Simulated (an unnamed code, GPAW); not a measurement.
# Polarisability and absorbance of two-dimensional WS2 (model structure)

A sheet has no bulk dielectric constant, so the results for WS2 (model structure) are given per area. The structure is a model built here, which may or may not match a known phase. The cell is first relaxed with the unnamed code.

Calculated with GPAW 26.7.0; DFT, PBE, plane-wave PAW (GPAW data sets), scalar-relativistic, RPA, optical limit.

**1. The starting structure**

The cell holds 3 atoms: 1 W and 2 S. Cell: a = 3.234 Å, b = 3.234 Å, c = 30.036 Å, α = 90.0°, β = 90.0°, γ = 60.0°. All Mo replaced by W in a single layer of MoS2. Vacuum lies along c. The height across the vacuum is the one that the program set for its solve, not the one typed.

Coordinates:

```cif
data_structure
_symmetry_space_group_name_H-M 'P 1'
_symmetry_Int_Tables_number 1
_cell_length_a 3.2337
_cell_length_b 3.2337
_cell_length_c 30.0360
_cell_angle_alpha 90.000
_cell_angle_beta 90.000
_cell_angle_gamma 60.000
_cell_volume 272.01
loop_
_atom_site_label
_atom_site_type_symbol
_atom_site_fract_x
_atom_site_fract_y
_atom_site_fract_z
_atom_site_occupancy
W1 W 0.33333 0.33333 0.31724 1
S2 S 0.00000 0.00000 0.26534 1
S3 S 0.66667 0.66667 0.36915 1
```

**2. Relaxation**

Spectra hang on bond lengths, so the cell is first brought to its minimum.

This step: DFT, PBE, plane-wave PAW, default files, scalar-relativistic, relaxation (unnamed code).

The input, input.yaml:

```yaml
crystal:
  lattice:
    - [3.2337230823, 0.0, 0.0]
    - [1.6168615411, 2.800486338, 0.0]
    - [0.0, 0.0, 19.05749833]
  atoms:
    - { symbol: W, position: [0.3333333333, 0.3333333333, 0.5] }
    - { symbol: S, position: [0.0, 0.0, 0.41819555] }
    - { symbol: S, position: [0.6666666667, 0.6666666667, 0.58180445] }
  periodic: [true, true, false]
kpoints:
  mp_grid: { grid: [8, 8, 1] }
scf:
  occupations: { method: fermi_dirac, width: 0.05 }
hamiltonian:
  xc: pbe
output:
  forces: true
  stress: true
relax:
  f_tol: 0.02
  max_steps: 50
  cell: {}
```

Run with:

```
$ dft run input.yaml --threads 1 --pin off --max-ram 4096MiB --backend cpu --events-out ev --progress --plain --runs-dir out
```

Numbers of over 12 decimals in the logs are rounded to 6 here.

The program printed:

```text
Warning: crystal.periodic: the lattice vector that does not repeat stood 0.000° off the slab's normal, 19.057 Å along it as the deck builds it. The run solves the slab on a vector along the normal, 30.036 Å long, with every atom where it was (on the deck's vector they left 15.94 Å outside them, and the widest stretch free of ions among them is 1.56 Å). A fractional position that the run reports is one of the run's ce [...]
crystal.periodic: the lattice vector that does not repeat stood 0.000° off the slab's normal, 19.057 Å along it as the deck builds it. The run solves the slab on a vector along the normal, 30.036 Å long, with every atom where it was (on the deck's vector they left 15.94 Å outside them, and the widest stretch free of ions among them is 1.56 Å). A fractional position that the run reports is one of the run's cell, which [...]
Engine: dft, aarch64-unknown-linux-gnu
Pseudopotentials: kind: paw
Pseudopotential: W, paw, valence charge 14, recommended cutoff 420 eV (normal), W.paw
Pseudopotential: S, paw, valence charge 6, recommended cutoff 420 eV (normal), S.paw
Functional definition: PBE
  parameter kappa = 0.804
  parameter beta = 0.066725
  exchange = pbe_x(kappa = kappa, mu = beta*pi^2/3)
  correlation = pbe_c(beta = beta)
Crystal: 3 atoms, lattice volume = 272.006 Å³
Basis set: ecut = 420 eV, 5429 PW (Γ), exchange–correlation on 48×48×432 points (8 copies of the dense FFT grid, shifted against one another)
Bands: 17, of which v1, the nominal top of the filled ones, is band 13 counted from 1 (12 counted from 0)
Symmetry: 12 space group operations
Space group: P-3m1 (ITA 164), of the structure as read, at distance tolerance 6.5e-5 Å
k-points: 10 of 64
Non-local potential: W, projectors of the file, l = 0: 3, l = 1: 2, l = 2: 2, l = 3: 1
Non-local potential: S, projectors of the file, l = 0: 2, l = 1: 2, l = 2: 2
PAW form: soft (Blöchl's): semilocal exchange-correlation on the pseudo side does not see the compensation charge
PAW one-centre angular grid: W, 590 points (default); XC on 64 Gauss nodes
PAW one-centre angular grid: S, 110 points (default); XC on 64 Gauss nodes
Initial density: superposition of atomic densities (neutral atoms: chi_scale 0, normalization atom), corrected by the library's trained network
Initial wavefunctions: pseudopotential atomic-orbital guess
Functional: x = pbe(κ = 0.804, μ = 0.219515), c = pbe(β = 0.066725)
SCF iter   1: F=—  HF=-12190.526939 eV  |F-HF|=—  |Δ(HF+E_count)|=         —  Δρ=2.17e-3  dr2=9.03e-3  ethr=1.77e-3  ⟨swp⟩=14.9  Hψ=1642  notcnv=0
preconditioner: auto → LDOS  [insulator: Δε(μ)=0.139 eV  Ē_g=8.382 eV  σ=0.050 eV  W_gap=0.53  n_scr=16 (ndim 8)  ℏωp=9.6 eV  f_vac=0.767  D(μ)=2.13/eV (n_scr^D=10)  ε∞_Penn≈2.3  β→1.0]
SCF iter   2: F=—  HF=-12190.528813 eV  |F-HF|=—  |Δ(HF+E_count)|=   1.87e-3  Δρ=8.39e-4  dr2=2.49e-3  ethr=3.47e-5  ⟨swp⟩=3.1  Hψ=552  notcnv=0
SCF iter   3: F=—  HF=-12190.528326 eV  |F-HF|=—  |Δ(HF+E_count)|=   4.86e-4  Δρ=1.88e-4  dr2=1.02e-4  ethr=9.56e-6  ⟨swp⟩=3.7  Hψ=386  notcnv=0
SCF iter   4: F=—  HF=-12190.528346 eV  |F-HF|=—  |Δ(HF+E_count)|=   1.98e-5  Δρ=6.34e-5  dr2=1.26e-5  ethr=3.92e-7  ⟨swp⟩=3.5  Hψ=378  notcnv=0
SCF iter   5: F=—  HF=-12190.528316 eV  |F-HF|=—  |Δ(HF+E_count)|=   3.02e-5  Δρ=1.42e-5  dr2=3.11e-7  ethr=4.83e-8  ⟨swp⟩=3.1  Hψ=374  notcnv=0
SCF iter   6: F=-12190.528317 eV  HF=-12190.528317 eV  |F-HF|=1.80e-9  |Δ(HF+E_count)|=   1.23e-6  Δρ=3.42e-6  dr2=6.29e-8  ethr=3.85e-10  ⟨swp⟩=8.4  Hψ=979  notcnv=0
SCF 1 converged in 6 iterations: F = -12190.528317 eV  dr2 = 6.29e-8
  greatest PAW one-centre occupation: 1.000 electrons in one spin orbital (limit 2), on the W atom at site 0 (counted from 0), in its partial waves of l = 0
relax step   1: F+E_penalty+E_count = -12190.52831722 eV  Δ(F+E_penalty+E_count) = +0.000e0 eV  max|allowed force component| = 7.267e-2 eV/Å  Δτ_max = 0.0000 Å  P = -0.391 N/m  Ω = 272.006 Å³  fix = [c, alpha, beta]  reactions: c -0.000 N/m  (6 SCF iters, dr2 threshold 1.00e-7 eV, accepted)
Crystal: 3 atoms, lattice volume = 268.981 Å³
Basis set: ecut = 420 eV, 5345 PW (Γ), exchange–correlation on 48×48×432 points (8 copies of the dense FFT grid, shifted against one another)
Initial density: handed on by an earlier stage of this run
Initial wavefunctions: those handed on with the density
iter 1 solved again at ethr=1.49e-6 eV; its pass at ethr=3.10e-3 eV (dr2=3.86e-4 eV) is discarded
SCF iter   1: F=—  HF=-12190.531040 eV  |F-HF|=—  |Δ(HF+E_count)|=         —  Δρ=4.68e-4  dr2=3.35e-4  ethr=1.49e-6  ⟨swp⟩=5.2  Hψ=1753  notcnv=0
preconditioner: auto → LDOS  [metal: Δε(μ)=0.118 eV  Ē_g=8.389 eV  σ=0.050 eV  W_gap=0.45  n_scr=16 (ndim 8)  ℏωp=9.6 eV  f_vac=0.766  D(μ)=2.20/eV (n_scr^D=10)  β→1.0]
SCF iter   2: F=—  HF=-12190.530998 eV  |F-HF|=—  |Δ(HF+E_count)|=   4.26e-5  Δρ=1.47e-4  dr2=7.37e-5  ethr=1.29e-6  ⟨swp⟩=2.8  Hψ=332  notcnv=0
SCF iter   3: F=—  HF=-12190.531017 eV  |F-HF|=—  |Δ(HF+E_count)|=   1.90e-5  Δρ=4.05e-5  dr2=7.20e-6  ethr=2.83e-7  ⟨swp⟩=3.1  Hψ=364  notcnv=0
SCF iter   4: F=—  HF=-12190.531017 eV  |F-HF|=—  |Δ(HF+E_count)|=   1.07e-7  Δρ=1.32e-5  dr2=3.67e-7  ethr=2.77e-8  ⟨swp⟩=3.2  Hψ=368  notcnv=0
SCF iter   5: F=-12190.531017 eV  HF=-12190.531017 eV  |F-HF|=9.75e-8  |Δ(HF+E_count)|=   8.80e-8  Δρ=2.85e-6  dr2=1.46e-8  ethr=1.15e-9  ⟨swp⟩=7.4  Hψ=888  notcnv=0
SCF 2 converged in 5 iterations: F = -12190.531017 eV  dr2 = 1.46e-8
relax step   2: F+E_penalty+E_count = -12190.53101686 eV  Δ(F+E_penalty+E_count) = -2.700e-3 eV  max|allowed force component| = 2.324e-2 eV/Å  Δτ_max = 0.0163 Å  P = -0.174 N/m  Ω = 268.981 Å³  energy of the carried Pulay correction = +1.032e-4 eV  fix = [c, alpha, beta]  reactions: c -0.000 N/m  (5 SCF iters, dr2 threshold 3.00e-7 eV, accepted)
Crystal: 3 atoms, lattice volume = 268.433 Å³
iter 1 solved again at ethr=2.41e-7 eV; its pass at ethr=3.10e-3 eV (dr2=6.26e-5 eV) is discarded
SCF iter   1: F=—  HF=-12190.531111 eV  |F-HF|=—  |Δ(HF+E_count)|=         —  Δρ=6.67e-5  dr2=5.14e-5  ethr=2.41e-7  ⟨swp⟩=5.0  Hψ=1615  notcnv=0
preconditioner: auto → LDOS  [metal: Δε(μ)=0.119 eV  Ē_g=8.397 eV  σ=0.050 eV  W_gap=0.45  n_scr=16 (ndim 8)  ℏωp=9.6 eV  f_vac=0.766  D(μ)=2.18/eV (n_scr^D=10)  β→1.0]
SCF iter   2: F=—  HF=-12190.531140 eV  |F-HF|=—  |Δ(HF+E_count)|=   2.82e-5  Δρ=3.81e-5  dr2=5.88e-6  ethr=1.98e-7  ⟨swp⟩=2.8  Hψ=301  notcnv=0
SCF iter   3: F=—  HF=-12190.531129 eV  |F-HF|=—  |Δ(HF+E_count)|=   1.08e-5  Δρ=9.44e-6  dr2=7.37e-7  ethr=2.26e-8  ⟨swp⟩=3.2  Hψ=341  notcnv=0
SCF iter   4: F=—  HF=-12190.531129 eV  |F-HF|=—  |Δ(HF+E_count)|=   1.07e-7  Δρ=2.46e-6  dr2=4.41e-8  ethr=2.83e-9  ⟨swp⟩=3.0  Hψ=314  notcnv=0
SCF iter   5: F=-12190.531129 eV  HF=-12190.531129 eV  |F-HF|=2.85e-9  |Δ(HF+E_count)|=   3.46e-8  Δρ=4.76e-7  dr2=1.94e-9  ethr=1.69e-10  ⟨swp⟩=7.2  Hψ=849  notcnv=0
SCF 3 converged in 5 iterations: F = -12190.531129 eV  dr2 = 1.94e-9
relax step   3: F+E_penalty+E_count = -12190.53112896 eV  Δ(F+E_penalty+E_count) = -1.121e-4 eV  max|allowed force component| = 2.162e-3 eV/Å  Δτ_max = 0.0004 Å  P = -0.009 N/m  Ω = 268.433 Å³  energy of the carried Pulay correction = +1.220e-4 eV  fix = [c, alpha, beta]  reactions: c -0.000 N/m  (5 SCF iters, dr2 threshold 4.39e-8 eV, accepted)
Initial wavefunctions: pseudopotential atomic-orbital guess (no wavefunctions were taken with the density)
iter 1 solved again at ethr=1.99e-7 eV; its pass at ethr=3.10e-3 eV (dr2=5.18e-5 eV) is discarded
SCF iter   1: F=—  HF=-12190.530981 eV  |F-HF|=—  |Δ(HF+E_count)|=         —  Δρ=9.69e-6  dr2=3.73e-8  ethr=1.99e-7  ⟨swp⟩=6.7  Hψ=2538  notcnv=0
preconditioner: auto → LDOS  [metal: Δε(μ)=0.118 eV  Ē_g=8.398 eV  σ=0.050 eV  W_gap=0.45  n_scr=16 (ndim 8)  ℏωp=9.6 eV  f_vac=0.766  D(μ)=2.18/eV (n_scr^D=10)  β→1.0]
SCF iter   2: F=—  HF=-12190.531012 eV  |F-HF|=—  |Δ(HF+E_count)|=   3.09e-5  Δρ=1.31e-6  dr2=4.47e-9  ethr=1.43e-10  ⟨swp⟩=5.3  Hψ=587  notcnv=0
SCF iter   3: F=—  HF=-12190.531012 eV  |F-HF|=—  |Δ(HF+E_count)|=  9.13e-10  Δρ=4.31e-7  dr2=5.38e-10  ethr=1.72e-11  ⟨swp⟩=3.1  Hψ=364  notcnv=0
SCF iter   4: F=—  HF=-12190.531012 eV  |F-HF|=—  |Δ(HF+E_count)|=   2.74e-9  Δρ=9.04e-8  dr2=5.93e-11  ethr=2.07e-12  ⟨swp⟩=4.0  Hψ=430  notcnv=0
SCF iter   5: F=-12190.531012 eV  HF=-12190.531012 eV  |F-HF|=3.13e-10  |Δ(HF+E_count)|=  2.47e-10  Δρ=3.59e-8  dr2=1.77e-12  ethr=1.00e-12  ⟨swp⟩=10.7  Hψ=1258  notcnv=0
SCF 4 converged in 5 iterations: F = -12190.531012 eV  dr2 = 1.77e-12
relax step   4: F+E_penalty+E_count = -12190.53101185 eV  Δ(F+E_penalty+E_count) = +1.171e-4 eV  max|allowed force component| = 2.089e-3 eV/Å  Δτ_max = 0.0000 Å  P = -0.009 N/m  Ω = 268.433 Å³  fix = [c, alpha, beta]  reactions: c -0.000 N/m  stress off target by 9.34e-3 N/m on what of the cell is left free  SCF on the basis re-selected at this cell (its energy is not comparable with the rows above)  (5 SCF iters)
basis re-selected at this cell: Δ(F+E_penalty+E_count) = +1.171e-4 eV, ΔP = -0.000 N/m vs the last step (what re-selecting the basis moved, of the pressure what is left beyond the Pulay correction that the steps carried, after the strain that the cell walked since its last selection, with what the two solves' SCF thresholds leave and, on support functions, any second-order correction that the steps lacked; it is no m [...]
SCF converged after 5 iterations
Free energy (F): -12190.531012 eV
Harris-Foulkes:  -12190.531012 eV  (|F-HF|=3.13e-10)
Internal energy: -12190.512836 eV  (E = F + TS)
E sigma→0 (E₀):  -12190.521924 eV
Entropy (-TS):   -0.018176 eV (-6.059 meV/atom)
Fermi energy:    -4.840277 eV
--- Per-component energies (eV) ---
  E_band       = -622.374924
  E_kinetic    = 664.169862
  E_local      = -43130.077359  (includes V_loc(G=0)·N_el)
  E_nonlocal   = 57.549734
  E_hartree    = 21167.223977
  E_xc         = -460.956064
  E_vxc        = -413.411078  (∫ρ·V_xc dr)
  E_paw        = -9763.087494  (= ΣΔE_a)
  E_vpaw       = -135.053937  (= ΣTr[D̂ρ^β])
  E_aug_tail   = -0.000057  (compensation charges beyond the density's cutoff)
  E_ewald      = 19274.664564
  E_smearing   = -0.018176  (= −TS)
  E_closure    = -0.000000  (closes the sum)
  Σ components = -12190.531012   (vs F -12190.531012, Δ=0.00e0)
--- Forces (eV/Å), atoms counted from 1 ---
  atom   1  W     -0.00000000     0.00000000     0.00000000
  atom   2  S     -0.00000000     0.00000000     0.00208940
  atom   3  S      0.00000000    -0.00000000    -0.00208940
  max |Σ_I F_I| component: 9.25e-18 eV/Å
--- 2D stress c σ (N/m, compression-positive) ---
       -0.009339      -0.000000      -0.000000
       -0.000000      -0.009339      -0.000000
       -0.000000      -0.000000      -0.000000
  P = ½ c Tr σ = -0.0093 N/m
--- Relaxed structure (3 steps of the walk, 3 accepted, 1 SCFs on fresh bases) ---
  F+E_penalty+E_count = -12190.53101185 eV   max|allowed force component| = 2.089e-3 eV/Å   (the final SCF, on the basis selected at the relaxed cell)
  cell:  # Å, volume = 268.4333 Å³
    - [3.212419, 2.8677421860154115e-11, 0]
    - [1.606209, 2.782036, 0]
    - [0, 0, 30.035953]
  atoms:
    - { symbol: W, position: [0.333333, 0.333333, 0.317245] }
    - { symbol: S, position: [0, -1.913584847170789e-19, 0.264784] }
    - { symbol: S, position: [0.666667, 0.666667, 0.369706] }
```

Wall time 11 s (1 thread of Arm Neoverse V1, shared host); peak memory 0.45 GiB.

With the open boundary the program solves in a cell lengthened to 30.0 Å along the normal; volumes below are of that cell.

Relaxation path:

| step | energy less that of the first step (eV) | largest force component (eV/Å) | volume (Å³) |
| --- | --- | --- | --- |
| 1 | 0.0000 | 0.0727 | 272.01 |
| 2 | -0.0027 | 0.0232 | 268.98 |
| 3 | -0.0028 | 0.0022 | 268.43 |
| 4* | -0.0027 | 0.0021 | 268.43 |

Relaxation steps marked * repeat the geometry before them on a plane-wave basis chosen anew for their cell, so energy and pressure can jump there.

The run keeps the 12 symmetry operations that it works with, so distortions that break them were not tested.

| cell as run | before | after | change |
| --- | --- | --- | --- |
| a (Å) | 3.234 | 3.212 | -0.7 % |
| b (Å) | 3.234 | 3.212 | -0.7 % |

The atoms that moved most (Å, along periodic axes as changes of fractional coordinates times the final cell, across vacuum about the mean position):

| atom | dx | dy | dz | length |
| --- | --- | --- | --- | --- |
| S3 | 0.000 | 0.000 | 0.017 | 0.017 |
| S2 | 0.000 | 0.000 | -0.017 | 0.017 |

Final coordinates:

```xyz
3
Lattice="3.2124 0.0000 0.0000 1.6062 2.7820 0.0000 0.0000 0.0000 30.0360" Properties=species:S:1:pos:R:3
W     1.6062    0.9273    9.5287
S     0.0000    0.0000    7.9530
S     3.2124    1.8547   11.1045
```

The relaxation ends with a largest force component of 0.0021 eV/Å.

(Part 1 of 2 ends here.)

[Machine, clock and banner lines and Python warnings are left out of the logs.]

[Logs are printed without paths, hosts, clocks, repeated set-up lines and the standing remarks that a program may print on its own settings, such as how far it seeks lower states.]

[Hosts, paths, dates, database ids (printed as entryN), source tags and the programs' standing remarks are cut or masked in the printed files.]
